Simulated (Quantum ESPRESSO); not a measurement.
**The states of the two spins in RbCo2Se2**

Wanted: the exchange-split electronic structure of RbCo2Se2.

Program: Quantum ESPRESSO 7.5. Level of theory: LDA with U = 2.8 eV on Co d (ortho-atomic projectors); plane waves with GBRV 1.5 LDA potentials, no spin-orbit coupling. Results are calculated unless marked as measured.

### 1. The starting structure

Symmetry: I4/mmm, No. 139, tetragonal system. The conventional cell has a = 3.917 Å, b = 3.917 Å, c = 13.952 Å, α = 90.00°, β = 90.00°, γ = 90.00°. Rb has 8 Se at 3.52 Å and 4 Rb at 3.92 Å nearest. Nearest to Co lie 4 Se at 2.36 Å. Nearest to Se lie 4 Co at 2.36 Å and 4 Rb at 3.52 Å. Farther neighbours and most contacts between anions are not listed.

The cell comes from Materials Project 2023-11-01, a database of computed structures, and need not be the stable phase.

### 2. Ground-state run

This state came out lowest in a comparison of starts that is told elsewhere.

File pw.in:

```
&CONTROL
  calculation = 'scf'
  prefix = 'pwscf'
  outdir = './tmp'
  pseudo_dir = './pseudo'
  disk_io = 'low'
/
&SYSTEM
  ibrav = 0
  celldm(1) = 8
  nat = 5
  ntyp = 3
  ecutwfc = 40
  ecutrho = 280
  nbnd = 44
  occupations = 'smearing'
  smearing = 'fd'
  degauss = 0.00734986
  nspin = 2
  starting_magnetization(1) = 0
  starting_magnetization(2) = 0.1765
  starting_magnetization(3) = 0
/
&ELECTRONS
  conv_thr = 1d-08
  electron_maxstep = 150
  mixing_beta = 0.3
/
ATOMIC_SPECIES
Rb     85.4678 rb_lda_v1.uspp.F.UPF
Co     58.9332 co_lda_v1.2.uspp.F.UPF
Se     78.9710 se_lda_v1.uspp.F.UPF
CELL_PARAMETERS alat
  -0.4626793632745    0.4626793632745    1.6478676368394
   0.4626793632745   -0.4626793632745    1.6478676368394
   0.4626793632745    0.4626793632745   -1.6478676368394
ATOMIC_POSITIONS crystal
Rb      0.0000000000    0.0000000000    0.0000000000
Co      0.7500000000    0.2500000000    0.5000000000
Co      0.2500000000    0.7500000000    0.5000000000
Se      0.3440850000    0.3440850000    0.0000000000
Se      0.6559150000    0.6559150000    0.0000000000
K_POINTS automatic
8 8 8 0 0 0
HUBBARD {ortho-atomic}
U Co-3d 2.8000
```

Started as:

```sh
> OMP_NUM_THREADS=1 mpirun -n 4 pw.x -nk 4 -in pw.in > pw.out
```

What it wrote:

```text
Program PWSCF v.7.5 starts

     Message from routine setup:
     using ibrav=0 with symmetry is DISCOURAGED, use correct ibrav instead

     K-points division:     npool     =       4
     Subspace diagonalization in iterative solution of the eigenvalue problem:

     bravais-lattice index     =            0
     lattice parameter (alat)  =       8.0000  a.u.
     unit-cell volume          =     722.4579 (a.u.)^3
     number of atoms/cell      =            5
     number of atomic types    =            3
     number of electrons       =        55.00
     number of Kohn-Sham states=           44
     kinetic-energy cutoff     =      40.0000  Ry
     charge density cutoff     =     280.0000  Ry
     scf convergence threshold =      1.0E-08
     mixing beta               =       0.3000
     number of iterations used =            8  plain     mixing
     Exchange-correlation= SLA  PZ   NOGX NOGC
                           (   1   1   0   0   0   0   0)
     Hubbard projectors: ortho-atomic
     Hubbard parameters of DFT+U (Dudarev formulation) in eV:
     U(Co-3d) =  2.8000

     Internal variables: lda_plus_u =T, lda_plus_u_kind = 0

     Internal variables: orbital_resolved =F, hub_pot_fix =F, apply_U = F

     celldm(1)=   8.000000  celldm(2)=   0.000000  celldm(3)=   0.000000
     celldm(4)=   0.000000  celldm(5)=   0.000000  celldm(6)=   0.000000

     crystal axes: (cart. coord. in units of alat)
               a(1) = (  -0.462679   0.462679   1.647868 )
               a(2) = (   0.462679  -0.462679   1.647868 )
               a(3) = (   0.462679   0.462679  -1.647868 )

     reciprocal axes: (cart. coord. in units 2 pi/alat)
               b(1) = (  0.000000  1.080662  0.303422 )
               b(2) = (  1.080662  0.000000  0.303422 )
               b(3) = (  1.080662  1.080662  0.000000 )

     PseudoPot. # 1 for Rb read from file:
     rb_lda_v1.uspp.F.UPF
     Pseudo is Ultrasoft + core correction, Zval =  9.0

     PseudoPot. # 2 for Co read from file:
     co_lda_v1.2.uspp.F.UPF
     Pseudo is Ultrasoft + core correction, Zval = 17.0

     PseudoPot. # 3 for Se read from file:
     se_lda_v1.uspp.F.UPF
     Pseudo is Ultrasoft + core correction, Zval =  6.0

     atomic species   valence    mass     pseudopotential
     Rb                9.00    85.46780     Rb( 1.00)
     Co               17.00    58.93320     Co( 1.00)
     Se                6.00    78.97100     Se( 1.00)

     Starting magnetic structure
     atomic species   magnetization
     Rb              0.000
     Co              0.176
     Se              0.000

     16 Sym. Ops., with inversion, found

   Cartesian axes

     site n.     atom                  positions (alat units)
         1        Rb     tau(   1) = (   0.0000000   0.0000000   0.0000000  )
         2        Co     tau(   2) = (  -0.0000000   0.4626794   0.8239338  )
         3        Co     tau(   3) = (   0.4626794  -0.0000000   0.8239338  )
         4        Se     tau(   4) = (  -0.0000000  -0.0000000   1.1340131  )
         5        Se     tau(   5) = (   0.0000000   0.0000000   2.1617222  )

     number of k points=    59  Fermi-Dirac smearing, width (Ry)=  0.0073
                       cart. coord. in units 2pi/alat
        k(    1) = (   0.0000000   0.0000000   0.0000000), wk =   0.0019531
        k(    2) = (   0.1350827   0.1350827   0.0000000), wk =   0.0078125
        k(    3) = (   0.2701655   0.2701655   0.0000000), wk =   0.0078125
        k(    4) = (   0.4052482   0.4052482   0.0000000), wk =   0.0078125
        k(    5) = (  -0.5403310  -0.5403310   0.0000000), wk =   0.0039062
        [... 54 further k-points ...]

     Dense  grid:    57063 G-vectors     FFT dimensions: (  75,  75,  75)

     Smooth grid:    24705 G-vectors     FFT dimensions: (  60,  60,  60)

     Check: negative core charge=   -0.000014
     Generating pointlists ...
     new r_m :   0.3432 (alat units)  2.7455 (a.u.) for type    1
     new r_m :   0.2298 (alat units)  1.8380 (a.u.) for type    2
     new r_m :   0.2298 (alat units)  1.8380 (a.u.) for type    3

     Initial potential from superposition of free atoms

     starting charge      52.4955, renormalised to      55.0000

     negative rho (up, down):  3.366E-02 3.366E-02

     STARTING HUBBARD OCCUPATIONS:

     =================== HUBBARD OCCUPATIONS ===================
     ------------------------ ATOM    2 ------------------------
     Tr[ns(  2)] (up, down, total) =   5.00000  2.00000  7.00000
     Atomic magnetic moment for atom   2 =   3.00000
     [... lines left out ...]
     ------------------------ ATOM    3 ------------------------
     Tr[ns(  3)] (up, down, total) =   5.00000  2.00000  7.00000
     Atomic magnetic moment for atom   3 =   3.00000
     [... lines left out ...]
     Number of occupied Hubbard levels =   14.0000

     Atomic wfc used for Hubbard projectors are orthogonalized

     Starting wfcs are   44 randomized atomic wfcs

     Self-consistent Calculation

     iteration #  1     ecut=    40.00 Ry     beta= 0.30
     Davidson diagonalization with overlap
     ethr =  1.00E-02,  avg # of iterations =  5.1

     =================== HUBBARD OCCUPATIONS ===================
     ------------------------ ATOM    2 ------------------------
     Tr[ns(  2)] (up, down, total) =   3.49785  0.93568  4.43352
     Atomic magnetic moment for atom   2 =   2.56217
     [... lines left out ...]
     ------------------------ ATOM    3 ------------------------
     Tr[ns(  3)] (up, down, total) =   3.49785  0.93568  4.43352
     Atomic magnetic moment for atom   3 =   2.56217
     [... lines left out ...]
     Number of occupied Hubbard levels =    8.8670

     negative rho (up, down):  3.274E-02 3.276E-02

     total energy              =    -726.90489731 Ry
     estimated scf accuracy    <      25.66808619 Ry

     total magnetization       =     4.69 Bohr mag/cell
     absolute magnetization    =     5.38 Bohr mag/cell

     iteration #  2     ecut=    40.00 Ry     beta= 0.30
     Davidson diagonalization with overlap
     ethr =  1.00E-02,  avg # of iterations =  3.0

     negative rho (up, down):  3.223E-02 3.227E-02

     total energy              =    -734.24661210 Ry
     estimated scf accuracy    <      33.12634932 Ry

     total magnetization       =     0.24 Bohr mag/cell
     absolute magnetization    =     0.35 Bohr mag/cell

     [... further iterations left out ...]

     iteration # 20     ecut=    40.00 Ry     beta= 0.30
     Davidson diagonalization with overlap
     ethr =  9.25E-11,  avg # of iterations =  1.6

     negative rho (up, down):  3.224E-02 3.220E-02

     total energy              =    -736.20434354 Ry
     estimated scf accuracy    <       0.00000002 Ry

     total magnetization       =     4.33 Bohr mag/cell
     absolute magnetization    =     4.42 Bohr mag/cell

     iteration # 21     ecut=    40.00 Ry     beta= 0.30
     Davidson diagonalization with overlap
     ethr =  3.04E-11,  avg # of iterations =  2.6

     negative rho (up, down):  3.224E-02 3.220E-02

     Magnetic moment per site  (integrated on atomic sphere of radius R)
     atom   1 (R=0.343)  charge=  7.8721  magn=  0.0279
     atom   2 (R=0.230)  charge= 15.3141  magn=  1.8823
     atom   3 (R=0.230)  charge= 15.3141  magn=  1.8823
     atom   4 (R=0.230)  charge=  3.3985  magn=  0.1141
     atom   5 (R=0.230)  charge=  3.3985  magn=  0.1141

     End of self-consistent calculation

     =================== HUBBARD OCCUPATIONS ===================
     ------------------------ ATOM    2 ------------------------
     Tr[ns(  2)] (up, down, total) =   4.81452  2.93821  7.75274
     Atomic magnetic moment for atom   2 =   1.87631
     [... lines left out ...]
     ------------------------ ATOM    3 ------------------------
     Tr[ns(  3)] (up, down, total) =   4.81452  2.93821  7.75274
     Atomic magnetic moment for atom   3 =   1.87631
     [... lines left out ...]
     Number of occupied Hubbard levels =   15.5055

     Number of k-points >= 100: set verbosity='high' to print the bands.

     the Fermi energy is     8.6894 ev

!    total energy              =    -736.20434355 Ry
     estimated scf accuracy    <          6.5E-09 Ry
     smearing contrib. (-TS)   =      -0.00929264 Ry
     internal energy E=F+TS    =    -736.19505091 Ry

     The total energy is F=E-TS. E is the sum of the following terms:
     one-electron contribution =    -680.86135965 Ry
     hartree contribution      =     361.46323890 Ry
     xc contribution           =    -136.47982797 Ry
     ewald contribution        =    -280.58310428 Ry
     Hubbard energy            =       0.26600210 Ry

     total magnetization       =     4.33 Bohr mag/cell
     absolute magnetization    =     4.42 Bohr mag/cell

     convergence has been achieved in  21 iterations

=------------------------------------------------------------------------------=
   JOB DONE.
=------------------------------------------------------------------------------=
```

Elapsed: 4.6 min, on 4 MPI ranks of Intel Xeon Platinum 8488C (Sapphire Rapids), shared host; peak memory 0.97 GiB.

Spin moment in the atom's sphere by atom:

| atom | spin moment in the atom's sphere (μB) |
| --- | --- |
| Rb1 | 0.03 |
| Co2 | 1.88 |
| Co3 | 1.88 |
| Se4 | 0.11 |
| Se5 | 0.11 |

Numbers from this step:

* smearing term TS: 0.1264 eV
* magnetization: 4.334 μB
* absolute magnetization: 4.418 μB
* final state: ferromagnetic

### 3. Post-processing

File projwfc.in:

```
&PROJWFC
  prefix = 'pwscf'
  outdir = './tmp'
  filpdos = 'pdos'
  ngauss = 0
  degauss = 0.01
  DeltaE = 0.05
  Emin = -0.31
  Emax = 13.69
/
```

Started as:

```sh
> OMP_NUM_THREADS=1 mpirun -n 4 projwfc.x -nk 4 -in projwfc.in > projwfc.out
```

What it wrote:

```text
[banner, memory and clock lines left out]
Program PROJWFC v.7.5 starts

     [... lines left out ...]
     IMPORTANT: XC functional enforced from input :
     Exchange-correlation= PZ
                           (   1   1   0   0   0   0   0)
     Any further DFT definition will be discarded
     Please, verify this is what you really want

     G-vector sticks info

     Check: negative core charge=   -0.000014

     negative rho (up, down):  3.224E-02 3.220E-02

     Gaussian broadening (read from input): ngauss,degauss=   0    0.010000

     Calling projwave ....

  Problem Sizes
  natomwfc =           44
  nbnd     =           44
  nkstot   =          118
  npwx     =         3163
  nkb      =           90

     Atomic states used for projection
     (read from pseudopotential files):

     state #   1: atom   1 (Rb ), wfc  1 (l=0 m= 1)
     state #   2: atom   1 (Rb ), wfc  2 (l=1 m= 1)
     state #   3: atom   1 (Rb ), wfc  2 (l=1 m= 2)
     state #   4: atom   1 (Rb ), wfc  2 (l=1 m= 3)
     state #   5: atom   1 (Rb ), wfc  3 (l=0 m= 1)
     state #   6: atom   1 (Rb ), wfc  4 (l=2 m= 1)
     state #   7: atom   1 (Rb ), wfc  4 (l=2 m= 2)
     state #   8: atom   1 (Rb ), wfc  4 (l=2 m= 3)
     state #   9: atom   1 (Rb ), wfc  4 (l=2 m= 4)
     state #  10: atom   1 (Rb ), wfc  4 (l=2 m= 5)
     state #  11: atom   2 (Co ), wfc  1 (l=0 m= 1)
     state #  12: atom   2 (Co ), wfc  2 (l=1 m= 1)
     state #  13: atom   2 (Co ), wfc  2 (l=1 m= 2)
     state #  14: atom   2 (Co ), wfc  2 (l=1 m= 3)
     state #  15: atom   2 (Co ), wfc  3 (l=2 m= 1)
     state #  16: atom   2 (Co ), wfc  3 (l=2 m= 2)
     state #  17: atom   2 (Co ), wfc  3 (l=2 m= 3)
     state #  18: atom   2 (Co ), wfc  3 (l=2 m= 4)
     state #  19: atom   2 (Co ), wfc  3 (l=2 m= 5)
     state #  20: atom   2 (Co ), wfc  4 (l=0 m= 1)
     state #  21: atom   2 (Co ), wfc  5 (l=1 m= 1)
     state #  22: atom   2 (Co ), wfc  5 (l=1 m= 2)
     state #  23: atom   2 (Co ), wfc  5 (l=1 m= 3)
     state #  24: atom   3 (Co ), wfc  1 (l=0 m= 1)
     state #  25: atom   3 (Co ), wfc  2 (l=1 m= 1)
     state #  26: atom   3 (Co ), wfc  2 (l=1 m= 2)
     state #  27: atom   3 (Co ), wfc  2 (l=1 m= 3)
     state #  28: atom   3 (Co ), wfc  3 (l=2 m= 1)
     state #  29: atom   3 (Co ), wfc  3 (l=2 m= 2)
     state #  30: atom   3 (Co ), wfc  3 (l=2 m= 3)
     state #  31: atom   3 (Co ), wfc  3 (l=2 m= 4)
     state #  32: atom   3 (Co ), wfc  3 (l=2 m= 5)
     state #  33: atom   3 (Co ), wfc  4 (l=0 m= 1)
     state #  34: atom   3 (Co ), wfc  5 (l=1 m= 1)
     state #  35: atom   3 (Co ), wfc  5 (l=1 m= 2)
     state #  36: atom   3 (Co ), wfc  5 (l=1 m= 3)
     state #  37: atom   4 (Se ), wfc  1 (l=0 m= 1)
     state #  38: atom   4 (Se ), wfc  2 (l=1 m= 1)
     state #  39: atom   4 (Se ), wfc  2 (l=1 m= 2)
     state #  40: atom   4 (Se ), wfc  2 (l=1 m= 3)
     state #  41: atom   5 (Se ), wfc  1 (l=0 m= 1)
     state #  42: atom   5 (Se ), wfc  2 (l=1 m= 1)
     state #  43: atom   5 (Se ), wfc  2 (l=1 m= 2)
     state #  44: atom   5 (Se ), wfc  2 (l=1 m= 3)

 [... projections of the bands left out ...]

Lowdin Charges:

     Atom #   1: total charge =   9.0959, s =  2.1529, p =  5.9172, d =  1.0259,
                 spin up      =   4.5896, s =  1.0907,
                 spin up      =   4.5896, p =  2.9600, pz=  0.9908, px=  0.9846, py=  0.9846,
                 spin up      =   4.5896, d =  0.5388, dz2=  0.0950, dxz=  0.1165, dyz=  0.1165, dx2-y2=  0.0930, dxy=  0.1178,
                 spin down    =   4.5063, s =  1.0622,
                 spin down    =   4.5063, p =  2.9571, pz=  0.9905, px=  0.9833, py=  0.9833,
                 spin down    =   4.5063, d =  0.4870, dz2=  0.1033, dxz=  0.1016, dyz=  0.1016, dx2-y2=  0.0741, dxy=  0.1064,
                 polarization =   0.0832, s =  0.0285, p =  0.0029, d =  0.0518,
     Atom #   2: total charge =  17.4260, s =  2.4227, p =  7.2505, d =  7.7527,
                 spin up      =   9.6772, s =  1.2167,
                 spin up      =   9.6772, p =  3.6459, pz=  1.2250, px=  1.2105, py=  1.2105,
                 spin up      =   9.6772, d =  4.8145, dz2=  0.9760, dxz=  0.9480, dyz=  0.9480, dx2-y2=  0.9685, dxy=  0.9740,
                 spin down    =   7.7489, s =  1.2060,
                 spin down    =   7.7489, p =  3.6046, pz=  1.1816, px=  1.2115, py=  1.2115,
                 spin down    =   7.7489, d =  2.9382, dz2=  0.8464, dxz=  0.5584, dyz=  0.5584, dx2-y2=  0.4236, dxy=  0.5513,
                 polarization =   1.9283, s =  0.0107, p =  0.0412, d =  1.8763,
     Atom #   3: total charge =  17.4260, s =  2.4227, p =  7.2505, d =  7.7527,
                 spin up      =   9.6772, s =  1.2167,
                 spin up      =   9.6772, p =  3.6459, pz=  1.2250, px=  1.2105, py=  1.2105,
                 spin up      =   9.6772, d =  4.8145, dz2=  0.9760, dxz=  0.9480, dyz=  0.9480, dx2-y2=  0.9685, dxy=  0.9740,
                 spin down    =   7.7489, s =  1.2060,
                 spin down    =   7.7489, p =  3.6046, pz=  1.1816, px=  1.2115, py=  1.2115,
                 spin down    =   7.7489, d =  2.9382, dz2=  0.8464, dxz=  0.5584, dyz=  0.5584, dx2-y2=  0.4236, dxy=  0.5513,
                 polarization =   1.9283, s =  0.0107, p =  0.0412, d =  1.8763,
     Atom #   4: total charge =   5.4289, s =  1.4506, p =  3.9783, d =  0.0000,
                 spin up      =   2.8247, s =  0.7287,
                 spin up      =   2.8247, p =  2.0960, pz=  0.7382, px=  0.6789, py=  0.6789,
                 spin up      =   2.8247, d =  0.0000, dz2=  0.0000, dxz=  0.0000, dyz=  0.0000, dx2-y2=  0.0000, dxy=  0.0000,
                 spin down    =   2.6043, s =  0.7219,
                 spin down    =   2.6043, p =  1.8824, pz=  0.6666, px=  0.6079, py=  0.6079,
                 spin down    =   2.6043, d =  0.0000, dz2=  0.0000, dxz=  0.0000, dyz=  0.0000, dx2-y2=  0.0000, dxy=  0.0000,
                 polarization =   0.2204, s =  0.0068, p =  0.2136, d =  0.0000,
     Atom #   5: total charge =   5.4289, s =  1.4506, p =  3.9783, d =  0.0000,
                 spin up      =   2.8247, s =  0.7287,
                 spin up      =   2.8247, p =  2.0960, pz=  0.7382, px=  0.6789, py=  0.6789,
                 spin up      =   2.8247, d =  0.0000, dz2=  0.0000, dxz=  0.0000, dyz=  0.0000, dx2-y2=  0.0000, dxy=  0.0000,
                 spin down    =   2.6043, s =  0.7219,
                 spin down    =   2.6043, p =  1.8824, pz=  0.6666, px=  0.6079, py=  0.6079,
                 spin down    =   2.6043, d =  0.0000, dz2=  0.0000, dxz=  0.0000, dyz=  0.0000, dx2-y2=  0.0000, dxy=  0.0000,
                 polarization =   0.2204, s =  0.0068, p =  0.2136, d =  0.0000,
     Spilling Parameter:   0.0035
```

Wall time 3.1 s (4 MPI ranks); peak memory 0.37 GiB; 12 s of CPU time.

The density of states has structure finer than the step of the table below, so its rows give means over 0.5 eV, whole bins alone (the curve runs from -9.00 to 5.05 eV). Peaks (eV: height): up -5.85: 2.85, -4.80: 5.89, -3.05: 5.9, -0.85: 2.7; down -3.65: 5.31, -1.05: 5.08, -0.10: 4.16, 0.90: 4.91; Rb1 p up -5.80: 0.0232, -4.85: 0.0305, -0.90: 0.0128, 3.55: 0.0188; Rb1 p down -5.30: 0.0362, -3.90: 0.0512, 0.95: 0.0082, 3.95: 0.0158; Co2 d up -4.80: 1.64, -3.05: 2.66, -1.75: 0.702.

Gaussian broadening of 0.136 eV on the SCF mesh. Density of states against energy, zero at the Fermi level; means over each step; 7 of 8 lines; values in states/eV/cell:

| energy (eV) | up | down | Rb1 p up | Rb1 p down | Co2 d up | Co2 d down | Se4 p up |
| --- | --- | --- | --- | --- | --- | --- | --- |
| -7.0 | 9.9e-6 | 0 | 0 | 0 | 0 | 0 | 0 |
| -6.5 | 0.381 | 0 | 0.00240 | 0 | 0.0529 | 0 | 0.0830 |
| -6.0 | 2.09 | 0.121 | 0.0149 | 7.9e-4 | 0.298 | 0.00608 | 0.448 |
| -5.5 | 1.74 | 2.15 | 0.0188 | 0.0204 | 0.314 | 0.0933 | 0.353 |
| -5.0 | 4.32 | 1.20 | 0.0241 | 0.0137 | 1.21 | 0.0536 | 0.749 |
| -4.5 | 3.67 | 0.619 | 0.0221 | 0.00690 | 0.957 | 0.0426 | 0.635 |
| -4.0 | 1.90 | 3.35 | 0.00429 | 0.0383 | 0.715 | 0.340 | 0.141 |
| -3.5 | 3.94 | 3.82 | 0.00438 | 0.0174 | 1.76 | 0.491 | 0.0985 |
| -3.0 | 4.68 | 0.749 | 0.00388 | 0.00110 | 2.09 | 0.0881 | 0.127 |
| -2.5 | 1.35 | 7.3e-4 | 0.00280 | 0 | 0.475 | 2.4e-4 | 0.111 |
| -2.0 | 1.18 | 0.562 | 0.00230 | 1.4e-4 | 0.363 | 0.261 | 0.144 |
| -1.5 | 1.63 | 2.47 | 0.00406 | 0.00149 | 0.439 | 1.09 | 0.249 |
| -1.0 | 2.35 | 3.94 | 0.00996 | 0.00380 | 0.495 | 1.69 | 0.471 |
| -0.5 | 1.61 | 1.92 | 0.00456 | 0.00107 | 0.308 | 0.846 | 0.384 |
| 0.0 | 0.876 | 3.01 | 0.00202 | 6.6e-4 | 0.153 | 1.41 | 0.239 |
| 0.5 | 0.285 | 2.02 | 3.3e-4 | 0.00202 | 0.0474 | 0.819 | 0.0884 |
| 1.0 | 9.0e-4 | 3.82 | 0 | 0.00630 | 1.6e-5 | 1.40 | 3.7e-5 |
| 1.5 | 0.0103 | 1.79 | 0 | 0.00264 | 4.0e-5 | 0.557 | 3.7e-4 |
| 2.0 | 0.0499 | 0.475 | 3.1e-4 | 3.6e-4 | 3.5e-4 | 0.133 | 0.00303 |
| 2.5 | 0.252 | 0.0954 | 0.00103 | 4.5e-4 | 0.00269 | 0.00428 | 0.0102 |
| 3.0 | 0.987 | 0.497 | 0.00631 | 0.00283 | 0.0142 | 0.0142 | 0.0323 |
| 3.5 | 1.70 | 1.06 | 0.0140 | 0.00692 | 0.0259 | 0.0383 | 0.0502 |
| 4.0 | 1.68 | 1.71 | 0.00980 | 0.0140 | 0.0215 | 0.0693 | 0.0703 |
| 4.5 | 1.76 | 1.83 | 0.0106 | 0.00948 | 0.0226 | 0.0691 | 0.0724 |

### 4. Results

| Property | Result |
| --- | --- |
| state | ferromagnetic |
| largest moment in a sphere | 1.88 μB |

**Reading.** Distinct peaks of the density of states (up) stand at -5.85, -4.80, -3.05, -1.70 and -0.85 eV; the one at -3.05 eV is strongest. These are Kohn–Sham states without spin–orbit coupling, on the mesh of the self-consistent run. Energies are free energies at an electronic temperature of 1160 K, which lowers moments and differences where the moments are itinerant. Degenerate orbitals of a corrected shell are partly filled. Whether a state of lower symmetry lies under this one was not tested; under a U it often does.

[Logs and program files are shortened in this print: banners, set-up blocks, solver, clock and traceback lines can be left out without a mark of their own.]

[Logs are printed without paths, hosts, clocks, repeated set-up lines and the standing remarks that a program may print on its own settings, such as how far it seeks lower states.]

[Hosts, paths, dates, database ids (printed as entryN), source tags and the programs' standing remarks are cut or masked in the printed files.]

[Where a cell is said to come from a database of computed structures, the database is the Materials Project.]
